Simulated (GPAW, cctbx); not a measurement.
# Bonding in CrB2 as X-rays see it

Question: by how much does bonding change the X-ray structure factors of CrB2, how firmly does DFT give the change, and what does a routine refinement make of it?

**Measured cell.** a = 2.972 Å, by single-crystal neutron diffraction (“Low-temperature properties of single-crystal CrB$_{2}$”, 2014, arxiv:1412.1629).

The structure was built from the AlB2 structure type, with a starting volume within about 10 % of a database entry's, and then relaxed; it need not be the stable form. All numbers below are calculated, apart from the measured values cited.

## Step 1: Relax the structure

The density hangs on the geometry, so cell and atoms are relaxed first, with the symmetry held. The cutoff is set higher than for the density because stress converges slowly with plane waves.

Settings: GPAW 26.7.0, PBE, 670 eV, 7×7×6 k-points (along the axes of the calculation cell), Fermi–Dirac width 0.1 eV, spin-polarised, BFGS to 0.03 eV/Å.

```text
cell
1.0
     2.881706946    0.000000000    0.000000000
    -1.440853473    2.495631422    0.000000000
     0.000000000    0.000000000    3.175305117
Cr B
1 2
Direct
0.000000000 0.000000000 0.000000000
0.333333333 0.666666667 0.500000000
0.666666667 0.333333333 0.500000000
```

```console
$ OMP_NUM_THREADS=1 mpirun -n 4 gpaw python run.py > gpaw.log
```

```text
BFGS:    0      -23.749555        0.821216
BFGS:    1      -23.773818        0.700456
BFGS:    2      -23.860579        0.358960
BFGS:    3      -23.862681        0.314944
BFGS:    4      -23.869454        0.019133
cell  2.9715 2.9715 3.0286  90.00 90.00 120.00
volume 23.158 A^3, largest force 0.000 eV/A, largest stress 0.40 GPa
```

After 4 steps the volume has changed by +1.4 % and the energy by -0.120 eV; the largest stress left is 0.40 GPa. It took 33 s on 4 cores of Arm Neoverse V1 (shared host), peak memory 0.76 GiB.

Relaxed structure: P6/mmm (no. 191), a = 2.9715 Å, b = 2.9715 Å, c = 3.0286 Å, α = 90.00°, β = 90.00°, γ = 120.00°.

| atom | mult. | x | y | z |
| --- | --- | --- | --- | --- |
| Cr1 | 1 | 0 | 0 | 0 |
| B1 | 2 | 1/3 | 2/3 | 1/2 |

The relaxed a is 0.0 % from the measured value; the calculation has no thermal expansion or zero-point motion.

## Step 2: The all-electron density

X-rays see the whole electron density, so the PAW density is rebuilt with its core regions. Subtracting spherical free atoms from the same code cancels the cores and leaves the deformation density Δρ, the part due to bonding.

Settings: PBE, 550 eV, 9×9×8 k-points (along the axes of the calculation cell), Fermi–Dirac width 0.1 eV, spin-polarised; primitive cell of 3 atoms.

```console
$ OMP_NUM_THREADS=1 mpirun -n 4 gpaw python run.py > gpaw.log
```

```text
|iter:   1|       0s |  -24.249896 | +0.30 |       |  +2.9932|
|iter:   2|       0s |  -24.013148 | -1.55 | -0.63 |  +2.9291|
|iter:   3|       1s |  -23.706425 | -1.49 | -0.69 |  +2.5546|
...
|iter:  11|       7s |  -23.808568c| -6.10 | -3.61 |  +1.2715|
|iter:  12|       8s |  -23.808564c| -6.86 | -4.01c|  +1.2716|
|iter:  13|       8s |  -23.808565c| -7.50c| -4.66c|  +1.2717|
```

```text
grid (36, 36, 36)  electrons 34.000  moved by bonding 0.531 e
deformation density beyond 0.5 A of the nuclei: max 0.211, min -0.311 e/A^3
atom        x       y       z   Voronoi charge  moment
Cr1    0.0000  0.0000  0.0000      0.457       1.25
B 2    0.3333  0.6667  0.5000     -0.228      -0.01
B 3    0.6667  0.3333  0.5000     -0.228      -0.01
mean inner potential of superposed free atoms 26.410 V
total magnetic moment 1.272 muB
```

Deformation density in a plane through the shortest contact of the B atom at the origin, in 0.01 e/Å³ (clipped at ±99); x from -1.6 to 3.3 Å, y from 2.4 down to -2.4 Å:

```text
 -1   0   5  13  14   6   1   4   4   1   6  14  13   5   0  -1
  6   1   5  13  13   6   0  -1  -1   0   6  13  13   5   1   6
 15   .   .   .   2   1  -2  -3  -3  -2   1   2   .   .   .  15
 11   7   .   .   6   3  -1  -3  -3  -1   3   6   .   .   6  11
  2   0   5  15  15   7   1   0   0   1   7  15  14   5   1   2
 -2  -1   4   9  13   .   3   8   8   3   .  13   9   4  -1  -2
 -4  -2   0   1   .   .   .  15  15   .   .   .   1   0  -2  -4
 -2  -1   4   9  13   .   3   8   8   3   .  13   9   4  -1  -2
  2   1   5  14  15   7   1   0   0   1   7  15  15   5   0   2
 11   6   .   .   6   3  -1  -3  -3  -1   3   6   .   .   7  11
 15   .   .   .   2   1  -2  -3  -3  -2   1   2   .   .   .  15
  6   1   5  13  13   6   0  -1  -1   0   6  13  13   5   1   6
 -1   0   5  13  14   6   1   4   4   1   6  14  13   5   0  -1
```

Atoms in or within 0.15 Å of the plane: B (0.0, 0.0), B (2.6, 1.5), B (2.6, -1.5), B (-0.9, 1.5), B (-0.9, -1.5), B (1.7, 0.0) Å. Dots mark points within about 0.45 Å of a nucleus; large values next to them are atomic features.

B gains most (-0.23 e) and Cr loses most (+0.46 e), as electronegativity suggests. Such charges fall far short of formal ones, since overlapping free atoms already put density on their neighbours. Along the shortest contact from the B atom at the map's origin, B–B at 1.72 Å, Δρ is +0.17 e/Å³ at the midpoint: a bond charge, the mark of covalency. At the midpoints of other shortest contacts it is 0.00 (Cr–B, 2.29 Å) and +0.01 (Cr–Cr, 2.97 Å) e/Å³. Point values carry grid noise of about 0.01 e/Å³. The cell's moment is 1.27 μB; the largest inside an atomic sphere is 1.25 μB. The run needed 13 iterations, 14 s.

## Step 3: Structure factors

The Fourier components of Δρ, added to those of the free atoms, give the static X-ray structure factors; the Mott–Bethe relation turns them into the Fourier components V of the potential that fast electrons feel.

```text
static structure factors of the conventional cell: F in electrons, V (Mott-Bethe) in volts
   h  k  l      d  |F| table  |F| free   |F| DFT   change   |V| free  |V| DFT  change %
   0  0  1  3.0286    13.266    13.150    12.575   -0.574     1.543    2.586     67.6
   1  0  0  2.5734    15.703    15.580    15.176   -0.404     4.482    5.012     11.8
   1  0  1  1.9611    18.627    18.558    18.461   -0.097     7.948    8.022      0.9
   0  0  2  1.5143    17.785    17.782    17.742   -0.039     7.361    7.378      0.2
   1  1  0  1.4858    17.562    17.562    17.402   -0.160     7.182    7.251      1.0
   1  1  1  1.3339     9.386     9.393     9.386   -0.007     1.622    1.625      0.2
   1  0  2  1.3051    10.928    10.940    10.857   -0.083     2.717    2.745      1.0
   2  0  0  1.2867    10.804    10.818    10.905    0.087     2.681    2.653     -1.1
   2  0  1  1.1843    13.357    13.378    13.294   -0.084     4.336    4.359      0.5
   1  1  2  1.0605    13.830    13.854    13.843   -0.011     4.485    4.487      0.1
   0  0  3  1.0095     7.194     7.241     7.225   -0.017     1.363    1.367      0.2
   2  0  2  0.9805     8.497     8.541     8.526   -0.015     1.990    1.993      0.1
   2  1  0  0.9727     8.434     8.479     8.482    0.003     1.970    1.969     -0.0
   1  0  3  0.9398    11.147    11.181    11.202    0.021     3.115    3.111     -0.1
```

The largest X-ray change is -0.57 e on 001, 4.4 % of |F|. For electrons V goes as (Z − F)/g², so a change of F counts against Z − F, which is small at low angle and wherever the atoms' terms cancel: |V| of 001 moves by +67.6 % (1.54 to 2.59 V) against -4.4 % in |F|. The last three rows change by 0.02 e or less, against 0.57 e at the top: the effect is concentrated at low angle. The tabulated Hartree–Fock atoms differ from the free DFT atoms by up to 0.12 e, so the choice of reference atom matters too.

## Step 4: Which functional?

The same geometry is run with other functionals, to see whether the bonding signal is larger than the spread between approximations. Free atoms are LDA for LDA and PBE otherwise; meta-GGAs and hybrids keep PBE cores. Any other changed setting is in the row's label.

```csv
run,ΔF 001 (e),ΔF 100 (e),ΔF 110 (e),q(B) (e),moved (e),time
PBE,-0.574,-0.404,-0.160,-0.228,0.531,14 s
LDA,-0.582,-0.408,-0.173,-0.227,0.521,16 s
revPBE,-0.570,-0.401,-0.163,-0.229,0.529,15 s
r2SCAN,-0.565,-0.414,-0.170,-0.240,0.584,39 s
PBE 300 eV,-0.569,-0.402,-0.172,-0.227,0.530,8.1 s
PBE 750 eV,-0.574,-0.404,-0.160,-0.230,0.530,14 s
PBE 3×3×3,-0.585,-0.395,-0.148,-0.230,0.536,6.3 s
PBE 2×2×1 (unsound),-0.669,-0.241,-0.159,-0.192,0.512,6 s
```

At the base's settings ΔF(001) spans -0.582 to -0.565 e, a spread of 3 % of the PBE value; over the three listed reflections the spread is at most 8 %, so sign and size hold across the functionals. The magnetic state differs between the runs (cell moments PBE 1.27, LDA 0.78, revPBE 1.36, r2SCAN 2.00, PBE 300 eV 1.24, PBE 750 eV 1.27, PBE 3×3×3 1.85 μB), and that enters the spread. The run marked unsound (k-mesh far too coarse) misses ΔF(001) by 0.095 e. Times are from shared hosts.

## Step 5: What a spherical-atom refinement makes of it

Routine crystallography fits spherical atoms. To see the bias, intensities are simulated from tabulated atoms plus the DFT change ΔF, so that bonding alone can misfit (1508 reflections of the full sphere, merged to the counts below, to 0.4 Å, 1 % proportional noise plus counting noise, assumed isotropic U as listed, Δρ smeared by the mean U) and refined with cctbx over different ranges.

| range | data | R1 | GooF | U Cr1 (true 0.0062) | U B1 (true 0.0093) | largest shift (Å) | Δρ max, min (e/Å³) |
| --- | --- | --- | --- | --- | --- | --- | --- |
| all data | 104 | 0.0051 | 2.12 | 0.0061 | 0.0095 | 0.0000 | 0.19, -0.28 |
| low resolution, d > 0.84 | 16 | 0.0071 | 3.71 | 0.0054 | 0.0087 | 0.0000 | 0.10, -0.15 |
| high order, d < 0.75 | 83 | 0.0037 | 1.32 | 0.0062 | 0.0095 | 0.0000 | 0.30, -0.12 |
| occupancies free, d > 0.7 | 27 | 0.0050 | 2.96 | 0.0059 | 0.0103 | 0.0000 | 0.13, -0.11 |

With all data GooF is 2.12, so the misfit of spherical atoms stands above the noise; the top residual peak lies 0.37 Å from Cr and 2.06 Å from B. No U is off by more than 3 s.u. at low resolution. Symmetry fixes every coordinate, so the shifts are zero by construction. With Cr1 held at 1 and the scale free, the other occupancies refine to B1 1.034(0.013), within three s.u. of full.

## Step 6: Answer

Bonding moves 0.53 e in the primitive cell of CrB2 and changes the structure factors of the conventional cell in the table above by at most 0.57 e (001, 4.4 %). The shortest bond, B–B, has Δρ = +0.17 e/Å³ at its midpoint, a covalent bond charge. At the base's settings ΔF(001) spans -0.582 to -0.565 e, a spread of 3 % of the PBE value; over the three listed reflections the spread is at most 8 %, so sign and size hold across the functionals. With all data GooF is 2.12, so the misfit of spherical atoms stands above the noise. Limits: static density, frozen cores, no spin–orbit coupling; a ferromagnetic start is the only order tried, and the real ground state may be antiferromagnetic or insulating.

[Outputs are excerpts: Python notices, other lines and further rows are left out; steps that failed or that the build refused (PBEsol, TPSS) are not shown.]

[Logs are printed without paths, hosts, clocks, repeated set-up lines and the standing remarks that a program may print on its own settings, such as how far it seeks lower states.]
